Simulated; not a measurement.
**Preparing Ga2O3 (R-3c) as a host crystal**

Aim: the runs on the perfect crystal Ga2O3 (R-3c) that a defect calculation needs first.

Program: an electronic-structure code. Level of theory: plane-wave PAW DFT, PBEsol; relaxation of the host's cell and atoms; PAW set soft_1, in the first sound run; inputs show where later runs differ. Results are calculated unless marked as measured.

## (1) Starting point

It takes space group R-3c (No. 167, trigonal). Conventional cell: a = 4.997 Å, b = 4.997 Å, c = 13.451 Å, α = 90.00°, β = 90.00°, γ = 120.00°. Nearest to Ga lie 6 O at 1.93 to 2.08 Å. Nearest to O lie 4 Ga at 1.93 to 2.08 Å. Farther neighbours and most contacts between anions are not listed.

## (2) Host cell relaxation

Cell and atoms are relaxed together, until forces and stress fall under their thresholds.

The input, cell/input.yaml:

```yaml
crystal:
  lattice:
    - [2.4986992, 1.4426247, 4.4835498]
    - [-2.4986992, 1.4426247, 4.4835498]
    - [0.0, -2.8852493, 4.4835498]
  atoms:
    - { symbol: Ga, position: [0.85558558, 0.85558558, 0.85558558] }
    - { symbol: Ga, position: [0.64441442, 0.64441442, 0.64441442] }
    - { symbol: Ga, position: [0.14441442, 0.14441442, 0.14441442] }
    - { symbol: Ga, position: [0.35558558, 0.35558558, 0.35558558] }
    - { symbol: O, position: [0.75, 0.44683282, 0.05316718] }
    - { symbol: O, position: [0.44683282, 0.05316718, 0.75] }
    - { symbol: O, position: [0.05316718, 0.75, 0.44683282] }
    - { symbol: O, position: [0.25, 0.55316718, 0.94683282] }
    - { symbol: O, position: [0.94683282, 0.25, 0.55316718] }
    - { symbol: O, position: [0.55316718, 0.94683282, 0.25] }
basis:
  ecutwfc: 420
  xc_grid: 2
hamiltonian:
  xc: pbesol
  pseudopotentials: { kind: paw, paw: { folder: soft_1 }, xc_functional: pbe }
kpoints:
  mp_grid: { grid: [7, 7, 7] }
scf:
  occupations: { method: fixed }
  max_iter: 100
relax:
  f_tol: 0.005
  max_steps: 60
  cell: {}
output:
  forces: true
  stress: true
checkpoint:
  write: "../cell.run"
  compress: false
  write_wavefunctions: false
  write_every: 100000
```

On the command line:

```bash
dft run input.yaml --threads 4 --pin off --max-ram 15073MiB --backend cpu --events-out ev --progress --plain --runs-dir out
```

Numbers of over 12 decimals in the logs are rounded to 6 here.

The program printed:

```text
[... repeated set-up lines and file paths are left out, and long positions are rounded to six places ...]
Engine: dft, aarch64-unknown-linux-gnu
Pseudopotentials: kind: paw
Pseudopotential: Ga, paw, valence charge 13, recommended cutoff 420 eV (normal), soft_1/Ga.paw
Pseudopotential: O, paw, valence charge 6, recommended cutoff 420 eV (normal), soft_1/O.paw
Functional definition: PBEsol
  exchange = pbesol_x
  correlation = pbesol_c
Crystal: 10 atoms, lattice volume = 96.971 Å³
Basis set: ecut = 420 eV, 1899 PW (Γ), exchange–correlation on 72×72×72 points (8 copies of the dense FFT grid, shifted against one another)
Bands: 54, of which v1, the nominal top of the filled ones, is band 44 counted from 1 (43 counted from 0)
Symmetry: 12 space group operations
Space group: R-3c (ITA 167), of the structure as read, at distance tolerance 4.6e-5 Å
k-points: 44 of 343
Non-local potential: Ga, projectors of the file, l = 0: 2, l = 1: 2, l = 2: 3, l = 3: 1
Non-local potential: O, projectors of the file, l = 0: 2, l = 1: 2, l = 2: 1
PAW form: soft (Blöchl's): semilocal exchange-correlation on the pseudo side does not see the compensation charge
PAW frozen core: Ga, regenerated for the run's functional, and the local potential with it (the file was generated under x = pbe(κ = 0.804, μ = 0.219515), c = pbe(β = 0.066725))
PAW frozen core: O, regenerated for the run's functional, and the local potential with it (the file was generated under x = pbe(κ = 0.804, μ = 0.219515), c = pbe(β = 0.066725))
PAW one-centre angular grid: Ga, 590 points (default); XC on 64 Gauss nodes
PAW one-centre angular grid: O, 110 points (default); XC on 64 Gauss nodes
Initial density: superposition of atomic densities (chi_scale 0.1, normalization cell, long waves kept (reshape's long-wave potential 0.00 eV rms))
Initial wavefunctions: pseudopotential atomic-orbital guess
Functional: x = pbesol(κ = 0.804, μ = 0.123457), c = pbesol(β = 0.046)
SCF iter   1: F=—  HF=-18343.839634 eV  |F-HF|=—  |Δ(HF+E_count)|=         —  Δρ=1.20e-1  dr2=5.77e0  ethr=3.10e-3  ⟨swp⟩=4.0  Hψ=6994  notcnv=0  defer=268
preconditioner: auto → Resta (q_TF=auto, 2.685 Å⁻¹)  ε∞=4.4  [insulator: Δε(μ)=2.984 eV  Ē_g=19.049 eV  n_scr=26 (ndim 8)  ℏωp=35.4 eV  f_vac=0.000  ε∞_Penn≈4.4]
SCF iter   2: F=—  HF=-18342.372133 eV  |F-HF|=—  |Δ(HF+E_count)|=    1.47e0  Δρ=5.51e-2  dr2=1.28e0  ethr=3.10e-3  ⟨swp⟩=2.0  Hψ=4565  notcnv=0  defer=278
SCF iter   3: F=—  HF=-18341.863177 eV  |F-HF|=—  |Δ(HF+E_count)|=   5.09e-1  Δρ=1.46e-2  dr2=1.39e-1  ethr=1.45e-3  ⟨swp⟩=2.0  Hψ=3985  notcnv=0  defer=221
automatic band count: iteration 3 solves 52 bands in place of 54: the levels show a gap, and the empty bands left out lie too high to hold charge; the band table lists the bands solved (type scf.n_extra_bands for more)
SCF iter   4: F=—  HF=-18341.780015 eV  |F-HF|=—  |Δ(HF+E_count)|=   8.32e-2  Δρ=4.28e-3  dr2=1.51e-2  ethr=1.58e-4  ⟨swp⟩=2.0  Hψ=3952  notcnv=0  defer=263
SCF iter   5: F=—  HF=-18341.791235 eV  |F-HF|=—  |Δ(HF+E_count)|=   1.12e-2  Δρ=2.58e-3  dr2=4.44e-3  ethr=1.72e-5  ⟨swp⟩=2.0  Hψ=4103  notcnv=0  defer=264
SCF iter   6: F=—  HF=-18341.791989 eV  |F-HF|=—  |Δ(HF+E_count)|=   7.54e-4  Δρ=4.06e-4  dr2=1.51e-4  ethr=5.05e-6  ⟨swp⟩=2.0  Hψ=3930  notcnv=0  defer=264
SCF iter   7: F=—  HF=-18341.792143 eV  |F-HF|=—  |Δ(HF+E_count)|=   1.54e-4  Δρ=7.76e-5  dr2=6.26e-6  ethr=1.71e-7  ⟨swp⟩=2.0  Hψ=4092  notcnv=0  defer=145
SCF iter   8: F=—  HF=-18341.792154 eV  |F-HF|=—  |Δ(HF+E_count)|=   1.07e-5  Δρ=1.58e-5  dr2=2.85e-7  ethr=7.12e-9  ⟨swp⟩=2.0  Hψ=3980  notcnv=0  defer=106
SCF iter   9: F=-18341.792154 eV  HF=-18341.792154 eV  |F-HF|=2.60e-9  |Δ(HF+E_count)|=   2.17e-7  Δρ=2.70e-6  dr2=7.38e-9  ethr=1.14e-10  ⟨swp⟩=4.0  Hψ=8119  notcnv=0
SCF 1 converged in 9 iterations: F = -18341.792154 eV  dr2 = 7.38e-9
  greatest PAW one-centre occupation: 0.998 electrons in one spin orbital (limit 2), on the Ga atom at site 2 (counted from 0), in its partial waves of l = 2
relax step   1: F+E_penalty+E_count = -18341.79215421 eV  Δ(F+E_penalty+E_count) = +0.000e0 eV  max|allowed force component| = 2.953e-2 eV/Å  Δτ_max = 0.0000 Å  P = +0.305 GPa  Ω = 96.971 Å³  (9 SCF iters, dr2 threshold 1.00e-7 eV, accepted)
[... the SCF cycles and remarks between the steps are left out from here to the last step ...]
relax step   2: F+E_penalty+E_count = -18341.79225240 eV  Δ(F+E_penalty+E_count) = -9.819e-5 eV  max|allowed force component| = 6.564e-3 eV/Å  Δτ_max = 0.0016 Å  P = +0.150 GPa  Ω = 97.034 Å³  energy of the carried Pulay correction = -2.050e-4 eV  (4 SCF iters, dr2 threshold 3.10e-7 eV, accepted)
relax step   3: F+E_penalty+E_count = -18341.79208793 eV  Δ(F+E_penalty+E_count) = +1.645e-4 eV  max|allowed force component| = 1.937e-3 eV/Å  Δτ_max = 0.0004 Å  P = -0.008 GPa  Ω = 97.098 Å³  energy of the carried Pulay correction = -4.112e-4 eV  (4 SCF iters, dr2 threshold 8.38e-8 eV, accepted)
Initial wavefunctions: pseudopotential atomic-orbital guess (no wavefunctions were taken with the density)
iter 1 solved again at ethr=1.18e-8 eV; its pass at ethr=3.10e-3 eV (dr2=1.04e-5 eV) is discarded
SCF iter   1: F=—  HF=-18341.792389 eV  |F-HF|=—  |Δ(HF+E_count)|=         —  Δρ=1.42e-4  dr2=4.52e-7  ethr=1.18e-8  ⟨swp⟩=3.7  Hψ=13781  notcnv=0  defer=352
SCF iter   2: F=—  HF=-18341.792446 eV  |F-HF|=—  |Δ(HF+E_count)|=   5.75e-5  Δρ=7.22e-5  dr2=1.23e-7  ethr=5.14e-10  ⟨swp⟩=1.1  Hψ=2191  notcnv=0  defer=234
SCF iter   3: F=—  HF=-18341.792464 eV  |F-HF|=—  |Δ(HF+E_count)|=   1.76e-5  Δρ=2.21e-6  dr2=2.77e-9  ethr=1.40e-10  ⟨swp⟩=2.0  Hψ=2585  notcnv=0  defer=235
SCF iter   4: F=—  HF=-18341.792464 eV  |F-HF|=—  |Δ(HF+E_count)|=   1.91e-9  Δρ=9.41e-7  dr2=3.37e-10  ethr=3.14e-12  ⟨swp⟩=2.1  Hψ=4009  notcnv=0  defer=235
SCF iter   5: F=-18341.792464 eV  HF=-18341.792464 eV  |F-HF|=5.82e-11  |Δ(HF+E_count)|=   1.62e-9  Δρ=2.45e-7  dr2=4.70e-11  ethr=1.00e-12  ⟨swp⟩=4.1  Hψ=8356  notcnv=0
SCF 4 converged in 5 iterations: F = -18341.792464 eV  dr2 = 4.70e-11
relax step   4: F+E_penalty+E_count = -18341.79246408 eV  Δ(F+E_penalty+E_count) = -3.761e-4 eV  max|allowed force component| = 1.935e-3 eV/Å  Δτ_max = 0.0000 Å  P = -0.001 GPa  Ω = 97.098 Å³  stress off target by 1.86e-2 GPa  SCF on the basis re-selected at this cell (its energy is not comparable with the rows above)  (5 SCF iters)
basis re-selected at this cell: Δ(F+E_penalty+E_count) = -3.761e-4 eV, ΔP = +0.007 GPa vs the last step (what re-selecting the basis moved, of the pressure what is left beyond the Pulay correction that the steps carried, after the strain that the cell walked [...]
SCF converged after 5 iterations
Free energy (F): -18341.792464 eV
Harris-Foulkes:  -18341.792464 eV  (|F-HF|=5.82e-11)
Internal energy: -18341.792464 eV  (E = F + TS)
E sigma→0 (E₀):  -18341.792464 eV
Fermi energy:    8.945503 eV
--- Per-component energies (eV) ---
  E_band       = -8.924713
  E_kinetic    = 1462.873454
  E_local      = -6415.791984  (includes V_loc(G=0)·N_el)
  E_nonlocal   = -26.477053
  E_hartree    = 3847.087638
  E_xc         = -671.011891
  E_vxc        = -764.414486  (∫ρ·V_xc dr)
  E_paw        = -8791.330394  (= ΣΔE_a)
  E_vpaw       = -1959.294585  (= ΣTr[D̂ρ^β])
  E_aug_tail   = 0.003950  (compensation charges beyond the density's cutoff)
  E_ewald      = -7750.809827
  E_core_change = 3.663644  (= ΣΔE_core)
  E_smearing   = -0.000000  (= −TS)
  E_closure    = 0.000000  (closes the sum)
  Σ components = -18341.792464   (vs F -18341.792464, Δ=0.00e0)
--- Forces (eV/Å), atoms counted from 1 ---
  atom   1  Ga     0.00000000    -0.00000000    -0.00074999
  atom   2  Ga     0.00000000     0.00000000     0.00074999
  atom   3  Ga    -0.00000000     0.00000000     0.00074999
  atom   4  Ga    -0.00000000    -0.00000000    -0.00074999
  atom   5  O     -0.00096756     0.00167586    -0.00000000
  atom   6  O      0.00193511    -0.00000000     0.00000000
  atom   7  O     -0.00096756    -0.00167586     0.00000000
  atom   8  O      0.00096756    -0.00167586     0.00000000
  atom   9  O      0.00096756     0.00167586    -0.00000000
  atom  10  O     -0.00193511     0.00000000     0.00000000
  max |Σ_I F_I| component: 7.81e-18 eV/Å
--- Stress (GPa, compression-positive) ---
       -0.010066      -0.000000      -0.000000
       -0.000000      -0.010066       0.000000
       -0.000000       0.000000       0.018600
  P = ⅓ Tr σ = -0.0005 GPa (-0.005 kbar)
--- Relaxed structure (3 steps of the walk, 3 accepted, 1 SCFs on fresh bases) ---
  F+E_penalty+E_count = -18341.79246408 eV   max|allowed force component| = 1.935e-3 eV/Å   (the final SCF, on the basis selected at the relaxed cell)
  cell:  # Å, volume = 97.0980 Å³
    - [2.500516, 1.443674, 4.482914]
    - [-2.500516, 1.443674, 4.482914]
    - [0, -2.887348, 4.482914]
  atoms:
    - { symbol: Ga, position: [0.855725, 0.855725, 0.855725] }
    - { symbol: Ga, position: [0.644275, 0.644275, 0.644275] }
    - { symbol: Ga, position: [0.144275, 0.144275, 0.144275] }
    - { symbol: Ga, position: [0.355725, 0.355725, 0.355725] }
    - { symbol: O, position: [0.75, 0.447216, 0.052784] }
    - { symbol: O, position: [0.447216, 0.052784, 0.75] }
    - { symbol: O, position: [0.052784, 0.75, 0.447216] }
    - { symbol: O, position: [0.250000, 0.552784, 0.947216] }
    - { symbol: O, position: [0.947216, 0.250000, 0.552784] }
    - { symbol: O, position: [0.552784, 0.947216, 0.250000] }
```

Wall time 11 s (4 threads of Arm Neoverse V1, shared host); peak memory 0.55 GiB; 42 s of CPU time.

Little changed from the start: no atom moved by 0.005 Å and no cell edge by 0.1 %.

This step gave:

* pressure: -5.11e-4 GPa

## (3) Dielectric tensors of the host

The response to a uniform electric field gives the electronic dielectric tensor.

This step: plane-wave PAW DFPT, PBEsol; dielectric tensors, Born charges and zone-centre modes of the host; PAW set soft_1.

The input, eps/input.yaml:

```yaml
crystal:
  lattice:
    - [2.500516336, 1.4436737964, 4.4829135218]
    - [-2.500516336, 1.4436737964, 4.4829135218]
    - [0.0, -2.8873475428, 4.4829135379]
  atoms:
    - { symbol: Ga, position: [0.8557246713, 0.8557246713, 0.8557246713] }
    - { symbol: Ga, position: [0.6442753287, 0.6442753287, 0.6442753287] }
    - { symbol: Ga, position: [0.1442753287, 0.1442753287, 0.1442753287] }
    - { symbol: Ga, position: [0.3557246713, 0.3557246713, 0.3557246713] }
    - { symbol: O, position: [0.75, 0.4472156, 0.0527844] }
    - { symbol: O, position: [0.4472156, 0.0527844, 0.75] }
    - { symbol: O, position: [0.0527844, 0.75, 0.4472156] }
    - { symbol: O, position: [0.25, 0.5527844, 0.9472156] }
    - { symbol: O, position: [0.9472156, 0.25, 0.5527844] }
    - { symbol: O, position: [0.5527844, 0.9472156, 0.25] }
basis:
  ecutwfc: 420
hamiltonian:
  xc: pbesol
  pseudopotentials: { kind: paw, paw: { folder: soft_1 }, xc_functional: pbe }
kpoints:
  mp_grid: { grid: [6, 6, 6] }
scf:
  occupations: { method: fixed }
  max_iter: 100
phonons:
  method: dfpt
  dielectric: true
  rigid_motions: translations
```

The program printed:

```text
[...]
Crystal: 10 atoms, lattice volume = 97.098 Å³
Basis set: ecut = 420 eV, 1899 PW (Γ), exchange–correlation on 72×72×72 points (8 copies of the dense FFT grid, shifted against one another)
Bands: 54, of which v1, the nominal top of the filled ones, is band 44 counted from 1 (43 counted from 0)
Symmetry: 12 space group operations
k-points: 112 of 216 (irreducible under 1 space group operation, time reversal used)
[...]
SCF iter   1: F=—  HF=-18343.839469 eV  |F-HF|=—  |Δ(HF+E_count)|=         —  Δρ=1.20e-1  dr2=5.77e0  ethr=3.10e-3  ⟨swp⟩=4.0  Hψ=18110  notcnv=0  defer=694
[...]
SCF iter  10: F=-18341.792409 eV  HF=-18341.792409 eV  |F-HF|=2.55e-11  |Δ(HF+E_count)|=   4.07e-9  Δρ=3.92e-7  dr2=8.73e-11  ethr=1.00e-12  ⟨swp⟩=10.6  Hψ=41475  notcnv=0
SCF 1 converged in 10 iterations: F = -18341.792409 eV  dr2 = 8.73e-11
[...]
NSCF: frozen V_eff on 6 k-points
DFPT response loops at Γ: preconditioner auto → Resta (q_TF=auto, 2.684 Å⁻¹)  ε∞=4.7 (no band partly filled); β = 1.00, the filter's whole step (`scf.mixing.beta` (0.50) is not read by the response loops at its default; [...]
── the response to a field inside a basis, on 6×6×6 k-points: an SCF that follows is theirs, and a resumed run solves both again ──
Bands: 45, of which v1, the nominal top of the filled ones, is band 44 counted from 1 (43 counted from 0)
k-points: 28 of 216
[...]
Eigensolver: Dense (28 Hₖ)
SCF iter   1: F=—  HF=-18341.514001 eV  |F-HF|=—  |Δ(HF+E_count)|=         —  Δρ=8.31e-4  dr2=1.76e-4  ethr=1.00e-1
[...]
SCF iter   6: F=-18341.514109 eV  HF=-18341.514109 eV  |F-HF|=1.09e-9  |Δ(HF+E_count)|=   1.48e-9  Δρ=2.89e-6  dr2=9.95e-9  ethr=1.29e-10
SCF 1 converged in 6 iterations: F = -18341.514109 eV  dr2 = 9.95e-9
[...]
SCF converged after 10 iterations
Free energy (F): -18341.792409 eV
[...]
Internal energy: -18341.792409 eV  (E = F + TS)
E sigma→0 (E₀):  -18341.792409 eV
Fermi energy:    8.952241 eV
[...]
--- Band table (eV; the first three rows and the last of 112) ---
[...]
[... further k-points left out ...]
--- Phonons (Γ-DFPT): 4 representative perturbations + reference, on 112 of 216 k-points (Σ response iterations 16) ---
  k mesh reduced under 1 symmetry operation, with k and −k counted as one. Each operation leaves every solved perturbation unchanged. A smaller set is not considered because the run solves the response to a homogeneous field
  ASR residual: 2.399e-4 → 0.000e0 eV/Å²; symmetrization residual: 2.907e-5 eV/Å²
  ASR residual per site (eV/Å²): 1.26e-4 1.26e-4 1.26e-4 1.26e-4 2.40e-4 2.40e-4 2.40e-4 2.40e-4 2.40e-4 2.40e-4
  Γ frequencies (cm⁻¹): 0.00 0.00 0.00 152.26 207.99 216.35 216.35 228.76 228.76 265.80 279.94 279.94 314.50 314.50 323.37 323.37 327.90 415.61 415.61 453.12 453.12 455.89 519.06 543.01 543.01 546.27 597.37 657.51 657.51 670.74
  ε∞ (high-frequency dielectric tensor):
        4.475615     0.000000     0.000000
        0.000000     4.475615    -0.000000
        0.000000    -0.000000     4.344409
  ε⁰ (static dielectric tensor: ions relaxed, cell fixed):
       13.084077    -0.000000     0.000000
       -0.000000    13.084077     0.000000
        0.000000     0.000000    18.824888
  ε⁰ − ε∞ (ionic part):
        8.608463    -0.000000     0.000000
       -0.000000     8.608463     0.000000
        0.000000     0.000000    14.480479
  softest optical mode at Γ: 152.26 cm⁻¹; the repairs (sum rule, projections) moved no ω² at Γ by more than (4.40 cm⁻¹)²
  Born effective charges Z* (e; rows j = field, columns β = displacement):
    site 0:
         3.31186    0.05030   -0.00000
        -0.05030    3.31186   -0.00000
         0.00000   -0.00000    3.24760
    site 1:
         3.31186   -0.05030    0.00000
         0.05030    3.31186   -0.00000
        -0.00000   -0.00000    3.24760
    site 2:
         3.31186    0.05030   -0.00000
        -0.05030    3.31186   -0.00000
         0.00000   -0.00000    3.24760
    site 3:
         3.31186   -0.05030    0.00000
         0.05030    3.31186   -0.00000
        -0.00000   -0.00000    3.24760
    site 4:
        -2.15229    0.09634   -0.33223
         0.09634   -2.26353   -0.19181
        -0.47271   -0.27292   -2.16506
    site 5:
        -2.31915    0.00000   -0.00000
        -0.00000   -2.09667    0.38362
         0.00000    0.54583   -2.16506
    site 6:
        -2.15229   -0.09634    0.33223
        -0.09634   -2.26353   -0.19181
         0.47271   -0.27292   -2.16506
    site 7:
        -2.15229    0.09634   -0.33223
         0.09634   -2.26353   -0.19181
        -0.47271   -0.27292   -2.16506
    site 8:
        -2.15229   -0.09634    0.33223
        -0.09634   -2.26353   -0.19181
         0.47271   -0.27292   -2.16506
    site 9:
        -2.31915    0.00000   -0.00000
        -0.00000   -2.09667    0.38362
         0.00000    0.54583   -2.16506
  Z* charge neutrality: 8.905e-3 e pre-enforcement
  solved inside a basis spanned on kpoints, on 6×6×6 k-points, its susceptibility summed on 10×10×10: ε∞ is read to err by 1.8e-2, Z* by 1.7e-2 e (field_mesh: kpoints solves on kpoints); Z* is corrected for what the basis lacks
  optical modes at Γ without the LO–TO term, one row a degenerate level:
      ω (cm⁻¹)  modes    IR ((D/Å)²/amu)
        152.26      1             0.0000
[...]
optical modes at Γ + LO–TO along q̂ = [1.0000, 0.0000, 0.0000]:
      ω (cm⁻¹)  modes    IR ((D/Å)²/amu)
[...]
optical modes at Γ + LO–TO along q̂ = [0.0000, 1.0000, 0.0000]:
      ω (cm⁻¹)  modes    IR ((D/Å)²/amu)
[...]
optical modes at Γ + LO–TO along q̂ = [0.0000, 0.0000, 1.0000]:
      ω (cm⁻¹)  modes    IR ((D/Å)²/amu)
[...]
323.37      2            48.4145
        327.90      1             0.0000
        415.61      2             0.0000
        431.87      1             7.4296
        453.12      2            64.4850
        455.89      1             0.0000
        543.01      2             1.9843
        546.27      1             0.0000
        597.37      1             0.0000
        657.51      2             0.0000
        665.01      1            49.6643
        670.74      1             0.0000
```

Run time: 3.3 min. Hardware: 4 threads; peak memory 2.6 GiB.

Electronic dielectric tensor:

```
4.48 0.00 0.00
0.00 4.48 0.00
0.00 0.00 4.34
```

Static dielectric tensor:

```
13.08  0.00  0.00
 0.00 13.08  0.00
 0.00  0.00 18.82
```

The principal values of the electronic dielectric tensor are 4.34, 4.48 and 4.48. The principal values of the static dielectric tensor are 13.08, 13.08 and 18.82.

(Continued in part 2 of 3.)

[Logs are printed without paths, hosts, clocks, repeated set-up lines and the standing remarks that a program may print on its own settings, such as how far it seeks lower states.]

[Hosts, paths, dates, database ids (printed as entryN), source tags and the programs' standing remarks are cut or masked in the printed files.]

[Runs of the host that timed out are not shown.]

[For some hosts the program warned that the k-mesh of the response run may be too coarse for force constants and the static dielectric constant; such warnings are not always shown.]
